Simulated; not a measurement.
# Dielectric function and optical constants of NaScSe2

Aim: the dielectric function of NaScSe2, and the optical constants that follow from it.

Main program and level: unnamed code; DFT, PBE, plane-wave PAW, default files, scalar-relativistic, independent-particle optical response without local fields.

Most raw output is cut from this account.

**1. Starting point**

The structure is trigonal, space group R-3m (No. 166). Conventional cell: a = 3.919 Å, b = 3.919 Å, c = 20.708 Å, α = 90.00°, β = 90.00°, γ = 120.00°. Nearest to Se lie 3 Sc at 2.72 Å and 3 Na at 2.98 Å. Sc has 6 Se at 2.72 Å nearest. Nearest to Na lie 6 Se at 2.98 Å. Farther neighbours and most contacts between anions are not listed.

**2. Ground state and bands**

The self-consistent density comes first; it also tells whether there is a gap, which decides the occupations and the need for a Drude term.

This step: DFT, PBE, plane-wave PAW, default files, scalar-relativistic, ground state.

input.yaml

```yaml
crystal:
  lattice:
    - [1.9595499654, 1.1313467, 6.90267]
    - [-1.9595499654, 1.1313467, 6.90267]
    - [0.0, -2.2626934, 6.90267]
  atoms:
    - { symbol: Se, position: [0.76042, 0.76042, 0.76042] }
    - { symbol: Se, position: [0.23958, 0.23958, 0.23958] }
    - { symbol: Sc, position: [0.5, 0.5, 0.5] }
    - { symbol: Na, position: [0.0, 0.0, 0.0] }
kpoints:
  mp_grid: { grid: [7, 7, 7] }
  band_path:
    path:
      - [[0.0, 0.0, 0.0], [0.5, 0.0, 0.0], [0.5, 0.18457544, -0.18457544]]
      - [[0.81542456, 0.5, 0.18457544], [0.5, 0.5, 0.5], [0.0, 0.0, 0.0], [0.34228772, 0.0, -0.34228772]]
      - [[0.65771228, 0.34228772, 0.0], [0.5, 0.5, 0.0], [0.65771228, 0.65771228, 0.18457544], [0.5, 0.5, 0.5]]
      - [[0.5, 0.0, 0.0], [0.81542456, 0.34228772, 0.34228772]]
    npoints: 6
scf:
  occupations: { method: fermi_dirac, width: 0.05 }
  n_extra_bands: 8
hamiltonian:
  xc: pbe
  pseudopotentials: { kind: paw }
output:
  forces: true
  stress: true
  populations: true
  write_bands: true
  write_density: true
  write_potential: true
  elf: true
  volumetric_format: npy
```

Started as:

```bash
$ dft run input.yaml --threads 4 --pin off --max-ram 8192MiB --backend cpu --events-out ev --progress --plain --runs-dir out
```

Wall time 1.7 s (4 threads of AMD EPYC 9R45, shared host); peak memory 0.55 GiB; 4.3 s of CPU time.

Read-outs, printed or worked out from the files:

| Quantity | Value |
| --- | --- |
| free energy | -14566.7400 eV |
| Fermi energy | 7.879 eV |
| gap by band count | 1.297 eV |
| electrons | 52 |
| symmetry operations | 12 |
| pressure | 1.010 GPa |
| volume | 91.82 Å³ |
| gap on the path | 1.268 eV |
| least direct gap on the path | 1.933 eV |

There is a gap, 1.27 eV on the path, so no carriers' term is needed. The cell is left with a pressure of 1.0 GPa and forces up to 0.06 eV/Å, as it stands unrelaxed at this level.

The electronic bands at the labelled points (eV, zero at the Fermi level; v1 is the highest filled band, c1 the lowest empty one):

| point | v4 | v3 | v2 | v1 | c1 | c2 | c3 | c4 |
| --- | --- | --- | --- | --- | --- | --- | --- | --- |
| Γ | -2.38 | -1.08 | -0.64 | -0.64 | 1.30 | 1.30 | 1.52 | 2.81 |
| halfway | -2.89 | -2.33 | -1.40 | -1.31 | 1.12 | 1.95 | 1.99 | 2.68 |
| L | -2.86 | -2.42 | -2.36 | -1.81 | 0.91 | 2.13 | 2.26 | 3.31 |
| halfway | -3.07 | -2.59 | -2.43 | -2.37 | 1.44 | 2.12 | 2.14 | 2.76 |
| B1 | -3.51 | -2.82 | -2.34 | -2.21 | 1.59 | 1.96 | 2.12 | 2.96 |
| jump to B | -3.51 | -2.82 | -2.34 | -2.21 | 1.59 | 1.96 | 2.12 | 2.96 |
| halfway | -2.61 | -2.38 | -1.93 | -1.51 | 1.43 | 1.46 | 2.29 | 2.65 |
| Z | -2.34 | -2.34 | -0.73 | -0.73 | 1.30 | 1.30 | 1.68 | 3.42 |
| halfway | -2.36 | -1.83 | -0.69 | -0.69 | 1.30 | 1.30 | 1.65 | 3.37 |
| Γ | -2.38 | -1.08 | -0.64 | -0.64 | 1.30 | 1.30 | 1.52 | 2.81 |
| halfway | -3.21 | -2.47 | -1.86 | -1.46 | 1.47 | 1.79 | 2.16 | 2.52 |
| X | -3.68 | -2.81 | -2.36 | -2.24 | 1.61 | 2.02 | 2.09 | 2.91 |
| jump to Q | -3.68 | -2.81 | -2.36 | -2.24 | 1.61 | 2.02 | 2.09 | 2.91 |
| halfway | -2.72 | -2.59 | -2.23 | -2.08 | 1.09 | 2.07 | 2.16 | 3.08 |
| F | -2.31 | -2.29 | -2.12 | -1.90 | 0.63 | 2.13 | 2.27 | 3.50 |
| halfway | -2.34 | -2.29 | -2.13 | -1.90 | 0.65 | 2.13 | 2.26 | 3.49 |
| P1 | -2.43 | -2.30 | -2.16 | -1.88 | 0.69 | 2.13 | 2.25 | 3.42 |
| halfway | -2.52 | -2.28 | -1.65 | -1.44 | 1.01 | 1.90 | 2.10 | 2.50 |
| Z | -2.34 | -2.34 | -0.73 | -0.73 | 1.30 | 1.30 | 1.68 | 3.42 |
| jump to L | -2.86 | -2.42 | -2.36 | -1.81 | 0.91 | 2.13 | 2.26 | 3.31 |
| halfway | -2.70 | -2.34 | -2.33 | -1.83 | 0.84 | 2.13 | 2.26 | 3.33 |
| P | -2.43 | -2.30 | -2.16 | -1.88 | 0.69 | 2.13 | 2.25 | 3.42 |

Electrostatic potential energy in the ac plane of the conventional cell at fractional y = 0.000, with atoms of Se and Sc and Na within 0.2 Å of it. With pseudopotentials it is smooth inside the atoms' cores, unlike the true potential.

Values in eV, 24 rows by 14 columns, each cell a mean:
```
-15 -12  -2   6   9  10  11  11  10  10   8   4  -6 -14
  9   9  10  10  10   9   9   8   9  10  10  10  10   9
 11  11  11  10   9   8   6   6   7   8  10  11  11  11
 11  11  10   9   7   6   4   4   5   6   8  10  10  11
 -2   0   3   7   7   6   5   5   6   7   7   5   1  -1
  0  -3 -10  -5   7   9  10  10  10   9   3 -10  -8  -1
 -5  -5  -3   4   9  10  10  10  10  10   8   1  -4  -5
 10  10  10  10   9   9   8   8   8   9  10  10  10  10
 11  11  11  10  10   9   8   8   9   9  10  11  11  11
 11  11  11  11  10   9   8   8   8  10  10  11  11  11
  1   3   5   8   8   8   7   7   8   8   8   7   4   2
-24 -23 -18  -4   4   8  10  10   9   7   1 -10 -20 -23
-21 -19 -13  -2   5   8   9  10   9   7   3  -7 -16 -20
  5   6   8   9   9   8   7   6   7   8   9   8   7   6
 11  11  11  11  10   9   9   8   9  10  11  11  11  11
 11  11  11  10  10   9   8   8   8   9  10  11  11  11
  9   9  10  10  10   9   9   8   9   9  10  10   9   9
 -5  -6  -6   2   8  10  11  11  11  10   6  -3  -7  -6
 -2  -5 -10  -3   7   9   9   9   9   9   4  -8  -8  -3
  3   4   6   8   7   6   4   4   5   6   8   7   5   3
 11  11  10   9   8   6   5   4   5   7   9  10  11  11
 11  11  11  11   9   8   6   6   7   8  10  11  11  11
  7   8   9  10  10  10   9   9   9  10  10   9   8   8
-21 -17  -6   5   8  10  11  11  10   9   7   2 -12 -19
```

Valence density in the ac plane of the conventional cell at fractional y = 0.000, with atoms of Se and Sc and Na within 0.2 Å of it. It is the smooth field of the valence electrons, not physical close to the nuclei.

Ten steps, logarithmic in the rise over the least value, from '_' (0 e/Å³) to '@' (25 e/Å³), each cell a mean:
```
##++::________________..==**
__________..........________
________............________
____________......__________
--::::....__________....::--
@@%%++::..________..::--**@@
**==--....__________..::--++
____________________________
____________________________
__________........__________
....____..............____..
****==::____________..--++**
**++==....____..____..::==++
________..............______
____________......__________
____________________________
....______________________..
##**--::..__________..::==##
@@##==::..________..::--**%%
::......____________......::
__________........__________
________............________
____________......__________
%%**--________________..++##
```

**3. Spectrum**

With the density converged, the vertical transitions are summed over the zone.

This step: DFT, PBE, plane-wave PAW, default files, scalar-relativistic, independent-particle optical response without local fields.

input.yaml, the sections that differ from step 2:

```yaml
kpoints:
  mp_grid: { grid: [7, 7, 7] }
scf:
  occupations: { method: fixed }
output:
  optics:
    e_range: [0, 22]
    de: 0.05
    sigma: 0.15
    nscf_kmesh: { grid: [10, 10, 10] }
    bands: { spectra_wanted_up_to: 22 }
# crystal, hamiltonian: as in step 2
```

Run time: 21 s. Hardware: 4 threads; peak memory 2.4 GiB; 81 s of CPU time.

Numbers from this step:

```
electronic dielectric constant ε∞, mean over x, y and z (by symmetry where fewer were run)                                                          : 8.026
absorption onset, first axis (α over 10⁴ cm⁻¹, or the direct gap if that lies higher)                                                               : 1.933 eV
main peak of Im epsilon, first axis                                                                                                                 : 2.616 eV
centre of weight of the strongest loss peak in the window                                                                                           : 16.69 eV
photocurrent from vertical transitions in a film 500 nm thick on a perfect mirror (two passes), AM1.5G, no front reflection, all carriers collected : 16.14 mA/cm²
least direct gap on the mesh                                                                                                                        : 1.933 eV
bands summed                                                                                                                                        : 77
spectra valid up to                                                                                                                                 : 31.93 eV
program's estimate of the k-sum error in Im epsilon                                                                                                 : 0.14 %
electrons in the f-sum                                                                                                                              : 23.52
```

The Im ε has structure finer than the step of the table below, so its rows give means over 0.5 eV, whole bins alone (the curve runs from 0 to 22 eV). Peaks (eV: height): E ∥ x or y 2.60: 15.5, 4.25: 10.8, 7.25: 5.66; E ∥ z 2.75: 6.25, 4.30: 11.4, 7.25: 9.04.

Im ε against photon energy; means over each step:

| photon energy (eV) | E ∥ x or y | E ∥ z |
| --- | --- | --- |
| 1.0 | 0 | 0 |
| 1.5 | 0.00736 | 1.1e-4 |
| 2.0 | 3.18 | 0.0839 |
| 2.5 | 12.4 | 3.52 |
| 3.0 | 6.97 | 5.20 |
| 3.5 | 4.99 | 4.48 |
| 4.0 | 9.96 | 8.09 |
| 4.5 | 9.60 | 9.39 |
| 5.0 | 7.86 | 7.10 |
| 5.5 | 6.23 | 6.94 |
| 6.0 | 4.10 | 5.74 |
| 6.5 | 3.04 | 5.89 |
| 7.0 | 4.68 | 7.64 |
| 7.5 | 4.82 | 6.64 |
| 8.0 | 4.24 | 3.21 |
| 8.5 | 4.78 | 2.85 |
| 9.0 | 3.96 | 3.02 |
| 9.5 | 3.08 | 2.58 |
| 10.0 | 2.98 | 3.18 |
| 10.5 | 2.60 | 2.70 |
| 11.0 | 2.27 | 2.60 |
| 11.5 | 1.80 | 2.31 |
| 12.0 | 1.42 | 1.70 |
| 12.5 | 1.06 | 0.958 |
| 13.0 | 0.860 | 0.839 |
| 13.5 | 0.804 | 0.859 |
| 14.0 | 0.653 | 0.709 |
| 14.5 | 0.683 | 0.672 |
| 15.0 | 0.479 | 0.506 |
| 15.5 | 0.466 | 0.522 |
| 16.0 | 0.418 | 0.503 |
| 16.5 | 0.309 | 0.406 |
| 17.0 | 0.288 | 0.416 |
| 17.5 | 0.310 | 0.353 |
| 18.0 | 0.258 | 0.290 |
| 18.5 | 0.225 | 0.225 |
| 19.0 | 0.257 | 0.215 |
| 19.5 | 0.268 | 0.183 |
| 20.0 | 0.197 | 0.155 |
| 20.5 | 0.156 | 0.139 |
| 21.0 | 0.143 | 0.129 |
| 21.5 | 0.148 | 0.124 |

The Re ε by photon energy:

| photon energy (eV) | E ∥ x or y | E ∥ z |
| --- | --- | --- |
| 0.0 | 8.59 | 6.89 |
| 0.5 | 8.75 | 6.97 |
| 1.0 | 9.32 | 7.23 |
| 1.5 | 10.7 | 7.77 |
| 2.0 | 15.7 | 9.02 |
| 2.5 | 13.0 | 12.2 |
| 3.0 | 2.46 | 7.48 |
| 3.5 | 7.60 | 8.09 |
| 4.0 | 6.50 | 10.0 |
| 4.5 | 1.48 | 2.62 |
| 5.0 | 1.43 | 3.30 |
| 5.5 | -0.981 | 2.94 |
| 6.0 | -0.644 | 1.28 |
| 6.5 | 1.35 | 2.05 |
| 7.0 | 2.26 | 2.04 |
| 7.5 | -0.0113 | -3.41 |
| 8.0 | 0.129 | -2.04 |
| 8.5 | 0.182 | -0.552 |
| 9.0 | -1.20 | -0.435 |
| 9.5 | -1.03 | -0.323 |
| 10.0 | -1.04 | -0.286 |
| 10.5 | -1.07 | -0.919 |
| 11.0 | -1.24 | -0.783 |
| 11.5 | -1.32 | -1.24 |
| 12.0 | -1.10 | -1.50 |
| 12.5 | -1.02 | -1.15 |
| 13.0 | -0.648 | -0.626 |
| 13.5 | -0.532 | -0.500 |
| 14.0 | -0.411 | -0.435 |
| 14.5 | -0.317 | -0.335 |
| 15.0 | -0.265 | -0.213 |
| 15.5 | -0.0794 | -0.0452 |
| 16.0 | -0.0789 | -0.0817 |
| 16.5 | 0.0136 | 0.0356 |
| 17.0 | 0.164 | 0.0789 |
| 17.5 | 0.210 | 0.0933 |
| 18.0 | 0.235 | 0.155 |
| 18.5 | 0.333 | 0.233 |
| 19.0 | 0.363 | 0.293 |
| 19.5 | 0.380 | 0.335 |
| 20.0 | 0.383 | 0.400 |
| 20.5 | 0.444 | 0.448 |
| 21.0 | 0.505 | 0.503 |
| 21.5 | 0.537 | 0.541 |
| 22.0 | 0.561 | 0.579 |

The loss function −Im 1/ε at q → 0 by energy loss; read off at these points:

| energy loss (eV) | E ∥ x or y | E ∥ z |
| --- | --- | --- |
| 1.0 | 0 | 0 |
| 2.0 | 0.0115 | 4.7e-4 |
| 3.0 | 0.141 | 0.0620 |
| 4.0 | 0.0697 | 0.0487 |
| 5.0 | 0.122 | 0.117 |
| 6.0 | 0.225 | 0.178 |
| 7.0 | 0.174 | 0.124 |
| 8.0 | 0.237 | 0.224 |
| 9.0 | 0.236 | 0.322 |
| 10.0 | 0.299 | 0.305 |
| 11.0 | 0.340 | 0.346 |
| 12.0 | 0.438 | 0.328 |
| 13.0 | 0.742 | 0.766 |
| 14.0 | 1.11 | 1.04 |
| 15.0 | 1.61 | 1.71 |
| 16.0 | 2.32 | 1.92 |
| 16.6 | 3.40 | 2.44 |
| 17.0 | 2.62 | 2.24 |
| 17.7 | 2.28 | 2.84 |
| 18.0 | 2.12 | 2.61 |
| 19.0 | 1.30 | 1.63 |
| 20.0 | 1.06 | 0.838 |
| 21.0 | 0.515 | 0.480 |
| 22.0 | 0.391 | 0.321 |

The refractive index n and extinction k by photon energy:

| photon energy (eV) | n, E ∥ x or y | k, E ∥ x or y | n, E ∥ z | k, E ∥ z |
| --- | --- | --- | --- | --- |
| 0 | 2.93 | 0 | 2.63 | 0 |
| 1 | 3.05 | 0 | 2.69 | 0 |
| 2 | 3.97 | 0.367 | 3.00 | 0.00630 |
| 3 | 2.12 | 1.43 | 2.87 | 0.879 |
| 4 | 3.05 | 1.67 | 3.37 | 1.18 |
| 5 | 2.18 | 1.83 | 2.35 | 1.49 |
| 6 | 1.37 | 1.59 | 1.84 | 1.44 |
| 7 | 1.93 | 1.20 | 2.22 | 1.70 |
| 8 | 1.47 | 1.43 | 0.924 | 1.70 |
| 9 | 1.19 | 1.62 | 1.15 | 1.32 |
| 10 | 1.03 | 1.45 | 1.22 | 1.33 |
| 11 | 0.817 | 1.38 | 0.998 | 1.33 |
| 12 | 0.596 | 1.21 | 0.640 | 1.38 |
| 13 | 0.462 | 0.928 | 0.459 | 0.915 |
| 14 | 0.412 | 0.762 | 0.430 | 0.788 |
| 15 | 0.371 | 0.634 | 0.402 | 0.612 |
| 16 | 0.415 | 0.501 | 0.465 | 0.546 |
| 17 | 0.498 | 0.289 | 0.509 | 0.424 |
| 18 | 0.540 | 0.238 | 0.498 | 0.305 |
| 19 | 0.636 | 0.204 | 0.573 | 0.189 |
| 20 | 0.638 | 0.153 | 0.644 | 0.120 |
| 21 | 0.718 | 0.0988 | 0.715 | 0.0903 |
| 22 | 0.754 | 0.0860 | 0.764 | 0.0730 |

Values under 1 per cm are given as 1. The absorption coefficient by photon energy:

| photon energy (eV) | E ∥ x or y (1/cm) | E ∥ z (1/cm) |
| --- | --- | --- |
| 0.000 | 1 | 1 |
| 0.500 | 1 | 1 |
| 1.000 | 1 | 1 |
| 1.500 | 1 | 1 |
| 2.000 | 74368 | 1277 |
| 2.500 | 4.3e5 | 1.3e5 |
| 3.000 | 4.4e5 | 2.7e5 |
| 3.500 | 2.7e5 | 2.6e5 |
| 4.000 | 6.8e5 | 4.8e5 |
| 4.500 | 9.4e5 | 8.6e5 |
| 5.000 | 9.3e5 | 7.6e5 |
| 5.500 | 1.1e6 | 8.2e5 |
| 6.000 | 9.6e5 | 8.8e5 |
| 6.500 | 6.4e5 | 9.5e5 |
| 7.000 | 8.5e5 | 1.2e6 |
| 7.500 | 1.2e6 | 1.8e6 |
| 8.000 | 1.2e6 | 1.4e6 |
| 8.500 | 1.3e6 | 1.1e6 |
| 9.000 | 1.5e6 | 1.2e6 |
| 9.500 | 1.4e6 | 1.1e6 |
| 10.000 | 1.5e6 | 1.4e6 |
| 10.500 | 1.5e6 | 1.4e6 |
| 11.000 | 1.5e6 | 1.5e6 |
| 11.500 | 1.6e6 | 1.6e6 |
| 12.000 | 1.5e6 | 1.7e6 |
| 12.500 | 1.4e6 | 1.5e6 |
| 13.000 | 1.2e6 | 1.2e6 |
| 13.500 | 1.2e6 | 1.2e6 |
| 14.000 | 1.1e6 | 1.1e6 |
| 14.500 | 1.1e6 | 1.1e6 |
| 15.000 | 9.6e5 | 9.3e5 |
| 15.500 | 8.3e5 | 8.4e5 |
| 16.000 | 8.1e5 | 8.9e5 |
| 16.500 | 6.4e5 | 7.1e5 |
| 17.000 | 5.0e5 | 7.3e5 |
| 17.500 | 5.2e5 | 6.7e5 |
| 18.000 | 4.3e5 | 5.6e5 |
| 18.500 | 3.4e5 | 3.9e5 |
| 19.000 | 3.9e5 | 3.6e5 |
| 19.500 | 4.3e5 | 3.0e5 |
| 20.000 | 3.1e5 | 2.4e5 |
| 20.500 | 2.4e5 | 2.1e5 |
| 21.000 | 2.1e5 | 1.9e5 |
| 21.500 | 2.2e5 | 1.8e5 |
| 22.000 | 1.9e5 | 1.6e5 |

At chosen wavelengths:

| wavelength (nm) | n xy | k xy | R (%) xy | 1/α xy | n z | k z | R (%) z | 1/α z |
| --- | --- | --- | --- | --- | --- | --- | --- | --- |
| 1550 | 3.01 | 0.000 | 25.1 | over 1 mm | 2.66 | 0.000 | 20.6 | over 1 mm |
| 800 | 3.31 | 0.000 | 28.8 | over 1 mm | 2.80 | 0.000 | 22.5 | over 1 mm |
| 450 | 2.79 | 2.279 | 42.9 | 16 nm | 3.17 | 0.983 | 30.9 | 36 nm |
| 405 | 2.15 | 1.245 | 25.1 | 26 nm | 2.86 | 0.846 | 26.7 | 38 nm |
| 308 | 3.03 | 1.698 | 36.6 | 14 nm | 3.38 | 1.239 | 34.7 | 20 nm |
| 248 | 2.18 | 1.825 | 35.1 | 11 nm | 2.35 | 1.492 | 30.1 | 13 nm |
| 193 | 1.40 | 0.993 | 17.0 | 15 nm | 2.03 | 1.433 | 27.7 | 11 nm |

Rows near the edge hang on the gap, which this functional as a rule makes too small, and phonon-assisted absorption is left out.

Through 1 µm of it, D65 light comes out orange, dark (x = 0.595, y = 0.404; 7 % transmitted). A larger true gap would move the edge to shorter wavelengths and change the colour.

At 1064 nm the birefringence n(z) − n(x) is -0.392: the crystal is uniaxial negative at this level.

The f-sum over the summed bands holds 23.5 of the cell's 52 electrons outside the frozen cores, 40 of which lie in bands more than 12 eV below the Fermi level, whose transitions come at higher energies. Up to 22 eV the strength has a mean oscillator energy of 5.6 eV, well above the main peak, so higher transitions carry much of it.

**4. Static response with local fields**

A static field by perturbation theory: the induced potential is included, and the Born charges come with it.

This step: DFT, PBE, plane-wave PAW, default files, scalar-relativistic, static field response by perturbation theory with local fields.

input.yaml: that of step 3 with these lines changed.

```diff
@@ -17,8 +17,2 @@
   pseudopotentials: { kind: paw }
-output:
-  optics:
-    e_range: [0, 22]
-    de: 0.05
-    sigma: 0.15
-    nscf_kmesh: { grid: [10, 10, 10] }
-    bands: { spectra_wanted_up_to: 22 }
+dielectric: {}
```

The job ended after 36 s (4 threads; peak memory 1.8 GiB; 2.3 min of CPU time).

Read-outs, printed or worked out from the files:

```
electronic dielectric constant ε∞, mean over x, y and z (by symmetry where fewer were run) : 7.157
```

ε∞ with local fields:

```
8.10 0.00 0.00
0.00 8.10 0.00
0.00 0.00 5.27
```

Diagonal elements. Born, by row:

| atom | Z*xx (e) | Z*yy (e) | Z*zz (e) |
| --- | --- | --- | --- |
| Se1 | -2.819 | -2.819 | -1.69 |
| Se2 | -2.819 | -2.819 | -1.69 |
| Sc3 | 4.571 | 4.571 | 1.548 |
| Na4 | 1.066 | 1.066 | 1.831 |

Mean Born charges are Se -2.44, Sc +3.56 and Na +1.32, against formal valences of -2, +3 and +1. They are far from isotropic: Sc has +4.57, +4.57 and +1.55 along x, y and z.

**5. Summary of results**

| Quantity | Value |
| --- | --- |
| gap on the path | 1.27 eV |
| least direct gap on the path | 1.93 eV |
| electronic dielectric constant ε∞, mean over x, y and z (by symmetry where fewer were run) (independent particles) | 8.03 |
| absorption onset, first axis (α over 10⁴ cm⁻¹, or the direct gap if that lies higher) | 1.93 eV |
| main peak of Im epsilon, first axis | 2.62 eV |
| centre of weight of the strongest loss peak in the window, first axis | 16.7 eV |
| photocurrent from vertical transitions in a film 500 nm thick on a perfect mirror (two passes), AM1.5G, no front reflection, all carriers collected | 16.1 mA/cm² |
| electronic dielectric constant ε∞, mean over x, y and z (by symmetry where fewer were run) (static response with local fields) | 7.16 |

In words: At this level (PBE, independent particles) NaScSe2 has a mean ε∞ = 8.03 (7.16 with local fields) and n = 3.01 at 1550 nm (E ∥ x); absorption sets in near 1.9 eV, and Im ε peaks at 2.6 eV (E ∥ x). The gap is indirect (1.27 eV), so absorption without phonons can begin only at the direct gap of 1.93 eV. Lines 0.15 eV wide carry a tail of absorption under the direct gap, past the threshold already at 1.83 eV. Absorption passes 10⁴ cm⁻¹ from the direct gap on, 1.93 eV, inside the visible range. The strongest loss structure up to 22 eV has its centre of weight at 16.7 eV; a free-electron gas of the 23.5 electrons in the f-sum would put its plasmon at 18.8 eV. The f-sum over the summed bands holds 23.5 of the cell's 52 electrons outside the frozen cores, 40 of which lie in bands more than 12 eV below the Fermi level, whose transitions come at higher energies. Up to 22 eV the strength has a mean oscillator energy of 5.6 eV, well above the main peak, so higher transitions carry much of it. Through 1 µm of it, D65 light comes out orange, dark (x = 0.595, y = 0.404; 7 % transmitted). A larger true gap would move the edge to shorter wavelengths and change the colour. At 1064 nm the birefringence n(z) − n(x) is -0.392: the crystal is uniaxial negative at this level. In the base spectrum excitons and phonon-assisted transitions are missing, and so are local fields; PBE gaps are as a rule too small, which pulls the onset down and ε∞ up. In the base run ε includes the program's bounded estimate of what the bands above those summed add.

[Logs are printed without paths, hosts, clocks, repeated set-up lines and the standing remarks that a program may print on its own settings, such as how far it seeks lower states.]

[Hosts, paths, dates, database ids (printed as entryN), source tags and the programs' standing remarks are cut or masked in the printed files.]
